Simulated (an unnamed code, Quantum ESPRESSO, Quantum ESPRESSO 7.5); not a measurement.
**Au(111), 5 layers against a metal electrode**

How does the Fermi level of Au(111), 5 layers move as charge is added against a counter-electrode?

Calculated with Quantum ESPRESSO 7.5; plane-wave DFT, PBE, GBRV ultrasoft pseudopotentials (geometry by the unnamed code with PAW datasets; geometry under PBE).

**What experiment says.**

“Properties of real metallic surfaces: Effects of density functional semilocality and van der Waals nonlocality” (2017, arxiv:1702.08515) quotes from earlier work for Au (clean (111) face, which reconstructs): work function (clean (111) face, which reconstructs) 5.33 eV.

### 1. Starting point

The cell holds 5 atoms: 5 Au. Cell: a = 2.885 Å, b = 2.885 Å, c = 24.422 Å, α = 90.0°, β = 90.0°, γ = 60.0°. It derives from Au. Vacuum lies along c.

### 2. Relaxation with the unnamed code

A relaxation in the unnamed code fixes the structure of this slab for the runs on it.

input.yaml

```yaml
crystal:
  lattice:
    - [2.8849956672, 0.0, 0.0]
    - [1.4424978336, 2.4984795376, 0.0]
    - [0.0, 0.0, 24.4223563932]
  atoms:
    - { symbol: Au, position: [0.6666666667, 0.6666666667, 0.3070956741] }
    - { symbol: Au, position: [0.0, 0.0, 0.4035478371] }
    - { symbol: Au, position: [0.3333333333, 0.3333333333, 0.5] }
    - { symbol: Au, position: [0.6666666667, 0.6666666667, 0.5964521629] }
    - { symbol: Au, position: [0.0, 0.0, 0.6929043259] }
kpoints:
  mp_grid: { grid: [12, 12, 1] }
hamiltonian:
  xc: pbe
scf:
  occupations: { method: fermi_dirac, width: 0.1 }
  convergence: { dr2_threshold: 1.0e-08 }
efield:
  axis: 3
  dipole_correction: true
  ramp_position: 0.97
  ramp_width: 0.04
relax:
  f_tol: 0.01
  constraints: [{ sites: [0, 1, 2] }]
output:
  write_potential: true
  write_density: true
  volumetric_format: npy
```

Launch:

```sh
$ dft run input.yaml --threads 4 --pin off --max-ram 8192MiB --backend cpu --events-out ev --progress --plain --runs-dir out
```

Numbers of over 12 decimals in the logs are rounded to 6 here.

Log:

```text
Engine: dft, aarch64-unknown-linux-gnu
Pseudopotentials: kind: paw
Pseudopotential: Au, paw, valence charge 19, recommended cutoff 420 eV (normal), Au.paw
Functional definition: PBE
  parameter kappa = 0.804
  parameter beta = 0.066725
  exchange = pbe_x(kappa = kappa, mu = beta*pi^2/3)
  correlation = pbe_c(beta = beta)
Crystal: 5 atoms, lattice volume = 176.039 Å³
Basis set: ecut = 420 eV, 3429 PW (Γ), exchange–correlation on 40×40×360 points (8 copies of the dense FFT grid, shifted against one another)
Bands: 57, of which v1, the nominal top of the filled ones, is band 48 counted from 1 (47 counted from 0)
Symmetry: 6 space group operations
k-points: 19 of 144 (time reversal used)
Non-local potential: Au, projectors of the file, l = 0: 3, l = 1: 2, l = 2: 2, l = 3: 1
PAW form: soft (Blöchl's): semilocal exchange-correlation on the pseudo side does not see the compensation charge
PAW one-centre angular grid: Au, 590 points (default); XC on 64 Gauss nodes
Initial density: superposition of atomic densities (neutral atoms: chi_scale 0, normalization atom), corrected by the library's trained network
Initial wavefunctions: pseudopotential atomic-orbital guess
Functional: x = pbe(κ = 0.804, μ = 0.219515), c = pbe(β = 0.066725)
SCF iter   1: F=—  HF=-65745.973767 eV  |F-HF|=—  |Δ(HF+E_count)|=         —  Δρ=3.63e-3  dr2=5.28e-1  ethr=1.77e-3  p=0.000 e·Å  D=9.81e-5 V/Å  ΔV_dip=-0.00 eV  dr2_dipole=3.21e-6  V_vac-E_F(+/−)=4.68/4.69 eV  ⟨swp⟩=8.0  Hψ=4484  notcnv=0  defer=21
efield: sawtooth ramp at fractional position 0.9700 (set: `efield.ramp_position`, or a place that a band, a saddle search or an elastic batch's reference lends), width 0.0400; the density the first Hamiltonian is built on has a dipole p = 0.000 e·Å; the dipole correction subtracts the counter field D = 9.81e-5 V/Å, which shifts the + side's vacuum level by -0.00 eV against the − side's; the planar-averaged density in the ramp window peaks in size at 3.3e-5 e/Å³
preconditioner: auto → LDOS  [metal: Δε(μ)=0.031 eV  Ē_g=9.234 eV  σ=0.100 eV  W_gap=0.08  n_scr=18 (ndim 8)  ℏωp=20.8 eV  f_vac=0.479  D(μ)=1.98/eV (n_scr^D=10)  β→1.0]
SCF iter   2: F=—  HF=-65745.955812 eV  |F-HF|=—  |Δ(HF+E_count)|=   1.80e-2  Δρ=2.46e-3  dr2=2.40e-2  ethr=5.55e-4  p=0.000 e·Å  D=1.42e-5 V/Å  ΔV_dip=-0.00 eV  dr2_dipole=1.00e-8  V_vac-E_F(+/−)=5.23/5.23 eV  ⟨swp⟩=2.2  Hψ=1395  notcnv=0  defer=39
SCF iter   3: F=—  HF=-65745.953050 eV  |F-HF|=—  |Δ(HF+E_count)|=   2.76e-3  Δρ=8.83e-4  dr2=3.61e-3  ethr=2.53e-5  p=-0.000 e·Å  D=-6.49e-5 V/Å  ΔV_dip=0.00 eV  dr2_dipole=6.20e-7  V_vac-E_F(+/−)=5.13/5.13 eV  ⟨swp⟩=2.3  Hψ=1867  notcnv=0  defer=39
SCF iter   4: F=—  HF=-65745.952468 eV  |F-HF|=—  |Δ(HF+E_count)|=   5.82e-4  Δρ=2.95e-4  dr2=4.73e-4  ethr=3.80e-6  p=0.000 e·Å  D=2.19e-5 V/Å  ΔV_dip=-0.00 eV  dr2_dipole=1.97e-8  V_vac-E_F(+/−)=5.17/5.17 eV  ⟨swp⟩=2.1  Hψ=1617  notcnv=0  defer=39
SCF iter   5: F=—  HF=-65745.952399 eV  |F-HF|=—  |Δ(HF+E_count)|=   6.92e-5  Δρ=8.48e-5  dr2=2.12e-5  ethr=4.98e-7  p=-0.000 e·Å  D=-7.83e-6 V/Å  ΔV_dip=0.00 eV  dr2_dipole=1.12e-8  V_vac-E_F(+/−)=5.18/5.18 eV  ⟨swp⟩=2.5  Hψ=1656  notcnv=0  defer=39
SCF iter   6: F=—  HF=-65745.952382 eV  |F-HF|=—  |Δ(HF+E_count)|=   1.73e-5  Δρ=1.90e-5  dr2=1.50e-6  ethr=2.23e-8  p=0.000 e·Å  D=2.12e-6 V/Å  ΔV_dip=-0.00 eV  dr2_dipole=7.92e-10  V_vac-E_F(+/−)=5.18/5.18 eV  ⟨swp⟩=2.6  Hψ=1910  notcnv=0  defer=39
SCF iter   7: F=—  HF=-65745.952391 eV  |F-HF|=—  |Δ(HF+E_count)|=   9.68e-6  Δρ=5.53e-6  dr2=5.66e-8  ethr=1.58e-9  p=-0.000 e·Å  D=-1.37e-6 V/Å  ΔV_dip=0.00 eV  dr2_dipole=1.62e-10  V_vac-E_F(+/−)=5.18/5.18 eV  ⟨swp⟩=2.2  Hψ=1571  notcnv=0  defer=37
SCF iter   8: F=—  HF=-65745.952392 eV  |F-HF|=—  |Δ(HF+E_count)|=   5.89e-8  Δρ=2.05e-6  dr2=1.56e-8  ethr=1.05e-11  p=0.000 e·Å  D=3.39e-6 V/Å  ΔV_dip=-0.00 eV  dr2_dipole=8.48e-11  V_vac-E_F(+/−)=5.18/5.18 eV  ⟨swp⟩=10.5  Hψ=7857  notcnv=0
SCF iter   9: F=-65745.952392 eV  HF=-65745.952392 eV  |F-HF|=5.02e-9  |Δ(HF+E_count)|=   3.41e-9  Δρ=6.88e-7  dr2=1.82e-9  ethr=1.05e-11  p=0.000 e·Å  D=4.18e-7 V/Å  ΔV_dip=-0.00 eV  dr2_dipole=3.78e-12  V_vac-E_F(+/−)=5.18/5.18 eV  ⟨swp⟩=9.8  Hψ=7268  notcnv=0
SCF 1 converged in 9 iterations: F = -65745.952392 eV  dr2 = 1.82e-9
  greatest PAW one-centre occupation: 1.000 electrons in one spin orbital (limit 2), on the Au atom at site 2 (counted from 0), in its partial waves of l = 0
relax step   1: F+E_penalty+E_count = -65745.95239151 eV  Δ(F+E_penalty+E_count) = +0.000e0 eV  max|allowed force component| = 5.053e-1 eV/Å  Δτ_max = 0.0000 Å  (9 SCF iters, accepted)
Initial density: handed on by an earlier stage of this run
Initial wavefunctions: those handed on with the density
iter 1 solved again at ethr=6.02e-5 eV; its pass at ethr=3.10e-3 eV (dr2=5.72e-2 eV) is discarded
SCF iter   1: F=—  HF=-65746.014182 eV  |F-HF|=—  |Δ(HF+E_count)|=         —  Δρ=5.42e-3  dr2=7.28e-2  ethr=6.02e-5  p=-0.000 e·Å  D=-4.51e-7 V/Å  ΔV_dip=0.00 eV  dr2_dipole=1.00e-2  V_vac-E_F(+/−)=5.21/5.21 eV  ⟨swp⟩=2.0  Hψ=4414  notcnv=0  defer=36
efield: sawtooth ramp at fractional position 0.9700 (set: `efield.ramp_position`, or a place that a band, a saddle search or an elastic batch's reference lends), width 0.0400; the density the first Hamiltonian is built on has a dipole p = -0.000 e·Å; the dipole correction subtracts the counter field D = -4.51e-7 V/Å, which shifts the + side's vacuum level by +0.00 eV against the − side's; the planar-averaged density in the ramp window peaks in size at 1.7e-5 e/Å³
eigensolver tolerance schedule calibrated: the retry pair's looser diagonalisation under-reported the residual by θ = 0.22 (0.13/decade); ethr = c·dr2/N_el runs at the constant in force after the calibration composes with the one it found (an armed cap, an earlier calibration), c = 6.3e-2
preconditioner: auto → LDOS  [metal: Δε(μ)=0.051 eV  Ē_g=9.240 eV  σ=0.100 eV  W_gap=0.13  n_scr=18 (ndim 8)  ℏωp=20.8 eV  f_vac=0.472  D(μ)=1.84/eV (n_scr^D=10)  β→1.0]
SCF iter   2: F=—  HF=-65746.021495 eV  |F-HF|=—  |Δ(HF+E_count)|=   7.31e-3  Δρ=4.22e-3  dr2=1.07e-1  ethr=4.85e-5  p=0.004 e·Å  D=3.68e-3 V/Å  ΔV_dip=-0.09 eV  dr2_dipole=9.50e-3  V_vac-E_F(+/−)=5.10/5.19 eV  ⟨swp⟩=2.9  Hψ=1856  notcnv=0  defer=36
SCF iter   3: F=—  HF=-65746.000158 eV  |F-HF|=—  |Δ(HF+E_count)|=   2.13e-2  Δρ=8.78e-4  dr2=3.53e-3  ethr=4.85e-5  p=-0.004 e·Å  D=-3.82e-3 V/Å  ΔV_dip=0.09 eV  dr2_dipole=5.26e-4  V_vac-E_F(+/−)=5.29/5.19 eV  ⟨swp⟩=2.2  Hψ=1770  notcnv=0  defer=36
[...]
SCF iter   2: F=—  HF=-65746.009325 eV  |F-HF|=—  |Δ(HF+E_count)|=   5.75e-4  Δρ=1.98e-3  dr2=2.04e-2  ethr=1.57e-5  p=-0.001 e·Å  D=-7.45e-4 V/Å  ΔV_dip=0.02 eV  dr2_dipole=5.44e-3  V_vac-E_F(+/−)=5.22/5.20 eV  ⟨swp⟩=2.8  Hψ=2074  notcnv=0  defer=44
SCF iter   3: F=—  HF=-65746.005559 eV  |F-HF|=—  |Δ(HF+E_count)|=   3.77e-3  Δρ=4.58e-4  dr2=8.67e-4  ethr=1.57e-5  p=-0.005 e·Å  D=-4.64e-3 V/Å  ΔV_dip=0.11 eV  dr2_dipole=1.46e-4  V_vac-E_F(+/−)=5.31/5.20 eV  ⟨swp⟩=2.1  Hψ=1661  notcnv=0  defer=44
SCF iter   4: F=—  HF=-65746.005443 eV  |F-HF|=—  |Δ(HF+E_count)|=   1.16e-4  Δρ=1.98e-4  dr2=1.39e-4  ethr=9.13e-7  p=-0.004 e·Å  D=-4.08e-3 V/Å  ΔV_dip=0.10 eV  dr2_dipole=3.42e-5  V_vac-E_F(+/−)=5.29/5.19 eV  ⟨swp⟩=3.0  Hψ=1894  notcnv=0  defer=44
SCF iter   5: F=—  HF=-65746.005418 eV  |F-HF|=—  |Δ(HF+E_count)|=   2.48e-5  Δρ=5.71e-5  dr2=1.35e-5  ethr=1.46e-7  p=-0.004 e·Å  D=-4.44e-3 V/Å  ΔV_dip=0.11 eV  dr2_dipole=2.11e-6  V_vac-E_F(+/−)=5.30/5.19 eV  ⟨swp⟩=2.0  Hψ=1479  notcnv=0  defer=44
SCF iter   6: F=—  HF=-65746.005421 eV  |F-HF|=—  |Δ(HF+E_count)|=   3.65e-6  Δρ=1.22e-5  dr2=6.62e-7  ethr=1.42e-8  p=-0.004 e·Å  D=-4.51e-3 V/Å  ΔV_dip=0.11 eV  dr2_dipole=8.75e-8  V_vac-E_F(+/−)=5.30/5.19 eV  ⟨swp⟩=2.1  Hψ=1643  notcnv=0  defer=44
SCF iter   7: F=—  HF=-65746.005434 eV  |F-HF|=—  |Δ(HF+E_count)|=   1.29e-5  Δρ=3.47e-6  dr2=1.79e-8  ethr=6.97e-10  p=-0.004 e·Å  D=-4.52e-3 V/Å  ΔV_dip=0.11 eV  dr2_dipole=1.56e-14  V_vac-E_F(+/−)=5.30/5.19 eV  ⟨swp⟩=2.9  Hψ=1853  notcnv=0  defer=44
SCF iter   8: F=-65746.005434 eV  HF=-65746.005434 eV  |F-HF|=7.80e-9  |Δ(HF+E_count)|=   4.00e-8  Δρ=1.07e-6  dr2=1.84e-9  ethr=1.05e-11  p=-0.004 e·Å  D=-4.52e-3 V/Å  ΔV_dip=0.11 eV  dr2_dipole=5.43e-11  V_vac-E_F(+/−)=5.30/5.19 eV  ⟨swp⟩=9.7  Hψ=7411  notcnv=0
SCF 3 converged in 8 iterations: F = -65746.005434 eV  dr2 = 1.84e-9
relax step   3: F+E_penalty+E_count = -65746.00543437 eV  Δ(F+E_penalty+E_count) = -5.748e-3 eV  max|allowed force component| = 3.551e-2 eV/Å  Δτ_max = 0.0666 Å  (8 SCF iters, accepted)
SCF iter   1: F=—  HF=-65746.005557 eV  |F-HF|=—  |Δ(HF+E_count)|=         —  Δρ=1.73e-4  dr2=1.77e-4  ethr=7.07e-7  p=-0.004 e·Å  D=-4.52e-3 V/Å  ΔV_dip=0.11 eV  dr2_dipole=6.86e-5  V_vac-E_F(+/−)=5.30/5.19 eV  ⟨swp⟩=3.1  Hψ=2271  notcnv=0  defer=44
efield: sawtooth ramp at fractional position 0.9700 (set: `efield.ramp_position`, or a place that a band, a saddle search or an elastic batch's reference lends), width 0.0400; the density the first Hamiltonian is built on has a dipole p = -0.004 e·Å; the dipole correction subtracts the counter field D = -4.52e-3 V/Å, which shifts the + side's vacuum level by +0.11 eV against the − side's; the planar-averaged density in the ramp window peaks in size at 1.3e-5 e/Å³
preconditioner: auto → LDOS  [metal: Δε(μ)=0.035 eV  Ē_g=9.211 eV  σ=0.100 eV  W_gap=0.09  n_scr=18 (ndim 8)  ℏωp=20.8 eV  f_vac=0.469  D(μ)=1.87/eV (n_scr^D=10)  β→1.0]
SCF iter   2: F=—  HF=-65746.005561 eV  |F-HF|=—  |Δ(HF+E_count)|=   3.92e-6  Δρ=1.16e-4  dr2=7.91e-5  ethr=1.87e-7  p=-0.005 e·Å  D=-4.74e-3 V/Å  ΔV_dip=0.12 eV  dr2_dipole=9.99e-6  V_vac-E_F(+/−)=5.31/5.19 eV  ⟨swp⟩=2.1  Hψ=1893  notcnv=0  defer=44
SCF iter   3: F=—  HF=-65746.005547 eV  |F-HF|=—  |Δ(HF+E_count)|=   1.39e-5  Δρ=3.49e-5  dr2=5.69e-6  ethr=8.33e-8  p=-0.005 e·Å  D=-4.67e-3 V/Å  ΔV_dip=0.11 eV  dr2_dipole=7.66e-8  V_vac-E_F(+/−)=5.31/5.19 eV  ⟨swp⟩=2.1  Hψ=1703  notcnv=0  defer=44
SCF iter   4: F=—  HF=-65746.005546 eV  |F-HF|=—  |Δ(HF+E_count)|=   1.06e-6  Δρ=7.23e-6  dr2=1.44e-7  ethr=5.99e-9  p=-0.005 e·Å  D=-4.66e-3 V/Å  ΔV_dip=0.11 eV  dr2_dipole=2.31e-8  V_vac-E_F(+/−)=5.31/5.19 eV  ⟨swp⟩=3.0  Hψ=1841  notcnv=0  defer=44
SCF iter   5: F=—  HF=-65746.005546 eV  |F-HF|=—  |Δ(HF+E_count)|=   3.45e-8  Δρ=2.45e-6  dr2=1.24e-8  ethr=1.52e-10  p=-0.005 e·Å  D=-4.66e-3 V/Å  ΔV_dip=0.11 eV  dr2_dipole=3.95e-10  V_vac-E_F(+/−)=5.31/5.19 eV  ⟨swp⟩=2.1  Hψ=1752  notcnv=0  defer=44
SCF iter   6: F=-65746.005546 eV  HF=-65746.005546 eV  |F-HF|=2.78e-9  |Δ(HF+E_count)|=   7.80e-9  Δρ=7.98e-7  dr2=1.86e-9  ethr=1.05e-11  p=-0.005 e·Å  D=-4.66e-3 V/Å  ΔV_dip=0.11 eV  dr2_dipole=3.09e-10  V_vac-E_F(+/−)=5.31/5.19 eV  ⟨swp⟩=9.6  Hψ=7038  notcnv=0
SCF 4 converged in 6 iterations: F = -65746.005546 eV  dr2 = 1.86e-9
relax step   4: F+E_penalty+E_count = -65746.00554634 eV  Δ(F+E_penalty+E_count) = -1.120e-4 eV  max|allowed force component| = 1.705e-3 eV/Å  Δτ_max = 0.0063 Å  (6 SCF iters, accepted)
NSCF: frozen V_eff on 19 k-points
the band table was solved once a step of the walk had ended and its energy, with any forces and stress, was formed, with the checks that follow a solve (5569 applications of the Hamiltonian). They found nothing against the state; the energy, forces and stress were not computed again (output.eigenvalues in the input reference)
WARN: The output density's exchange-correlation potential varies sharply where the density is thin. Do not read a vacuum level from v_tot or v_xc, or from such a field of the output density. On a cell that repeats whose density bears no net charge and no dipole along the vacuum's axis use v_es (v_loc + v_h of the components); under efield.dipole_correction with no amplitude use v_es + v_field, which holds any externa [...]
SCF converged after 6 iterations
Free energy (F): -65746.005546 eV
Harris-Foulkes:  -65746.005546 eV  (|F-HF|=2.78e-9)
Internal energy: -65745.947444 eV  (E = F + TS)
E sigma→0 (E₀):  -65745.976495 eV
Entropy (-TS):   -0.058103 eV (-11.621 meV/atom)
Fermi energy:    7.210522 eV
Dipole field:    D = -0.004633 V/Å  (p = -0.004508 e·Å, saw-weighted, corrected)
Work function:   Φ+ = 5.3064 eV   Φ− = 5.1933 eV
Levels:          The Fermi level and band energies are counted from a zero that moves with the ramp; work functions are not
--- Per-component energies (eV) ---
  E_band       = -2279.658421
  E_kinetic    = 3022.034567
  E_local      = -129650.677605  (includes V_loc(G=0)·N_el)
  E_nonlocal   = 371.613567
  E_hartree    = 63579.660592
  E_xc         = -1138.142033
  E_vxc        = -1373.438864  (∫ρ·V_xc dr)
  E_paw        = -48533.996600  (= ΣΔE_a)
  E_vpaw       = -1808.661101  (= ΣTr[D̂ρ^β])
  E_aug_tail   = 0.007272  (compensation charges beyond the density's cutoff)
  E_efield     = 0.000010  (sawtooth field / dipole correction)
  E_vefield    = 0.139899  (∫n·V_field dr)
  E_ewald      = 46603.552786
  E_smearing   = -0.058103  (= −TS)
  E_closure    = 0.000000  (closes the sum)
  Σ components = -65746.005546   (vs F -65746.005546, Δ=0.00e0)
--- Forces (eV/Å), atoms counted from 1 ---
  atom   1  Au     0.00000000     0.00000000    -0.50570712
  atom   2  Au    -0.00000000    -0.00000000     0.14486862
  atom   3  Au    -0.00000000     0.00000000     0.36127133
  atom   4  Au    -0.00000000     0.00000000    -0.00170508
  atom   5  Au     0.00000000     0.00000000     0.00127231
  max |Σ_I F_I| component: 5.70e-8 eV/Å
--- Band table (eV; the first three rows and the last of 19) ---
  k-point 0: bands = [... 44 lower, 4.6923, 5.1047, 5.1047, 5.2685, 5.2685, 6.2733, 7.2249, 11.4114, ... 5 higher]
  k-point 1: bands = [... 44 lower, 4.7154, 4.8529, 5.1004, 5.2740, 5.2851, 6.7076, 7.8476, 11.5126, ... 5 higher]
  k-point 2: bands = [... 44 lower, 4.6669, 4.8442, 5.0845, 5.2884, 5.8395, 7.4497, 9.1014, 11.8466, ... 5 higher]
  k-point 18: bands = [... 44 lower, 5.1509, 10.0965, 10.1029, 10.1471, 10.6744, 10.7506, 11.8823, 12.3242, ... 5 higher]
--- Relaxed structure (4 steps of the walk, 4 accepted, 0 SCFs on fresh bases) ---
  F+E_penalty+E_count = -65746.00554634 eV   max|allowed force component| = 1.705e-3 eV/Å
  atoms:
    - { symbol: Au, position: [0.666667, 0.666667, 0.3070956741] }
    - { symbol: Au, position: [0.0, 0.0, 0.403548] }
    - { symbol: Au, position: [0.333333, 0.333333, 0.5] }
    - { symbol: Au, position: [0.666667, 0.666667, 0.600677] }
    - { symbol: Au, position: [-6.787950137129983e-18, 0, 0.703738] }
```

Run time: 16 s. Hardware: 4 threads of Arm Neoverse V2, shared host; peak memory 0.63 GiB; 63 s of CPU time.

Step by step:

```tsv
step	energy less that of the first step (eV)	largest force component (eV/Å)
1	0.0000	0.5053
2	-0.0473	0.2018
3	-0.0530	0.0355
4	-0.0532	0.0017
```

The atoms that moved most (Å):

```tsv
atom	dx	dy	dz	length
Au5	0.000	0.000	0.265	0.265
Au4	0.000	0.000	0.103	0.103
```

The relaxation lowers the energy by 11 meV an atom. Held were the atoms numbered 1, 2 and 3; the forces quoted are those on the free ones.

Read from the output:

| Property | Result |
| --- | --- |
| free energy | -65746.0055 eV |
| energy at zero smearing | -65745.9765 eV |
| smearing term TS | 0.05810 eV |
| Fermi energy | 7.211 eV |
| symmetry operations | 6 |
| work function of the upper face | 5.306 eV |
| work function of the lower face | 5.193 eV |
| dipole along the normal | -0.004508 e·Å |

(Part 1 of 5 ends here.)

[Logs are printed without paths, hosts, clocks, repeated set-up lines and the standing remarks that a program may print on its own settings, such as how far it seeks lower states.]

[Hosts, paths, dates, database ids (printed as entryN), source tags and the programs' standing remarks are cut or masked in the printed files.]

[Maps of the electrostatic potential energy from the unnamed code leave out the sawtooth potential of an applied field or a dipole correction, so their vacuum need not be flat; planar profiles and work functions include it.]
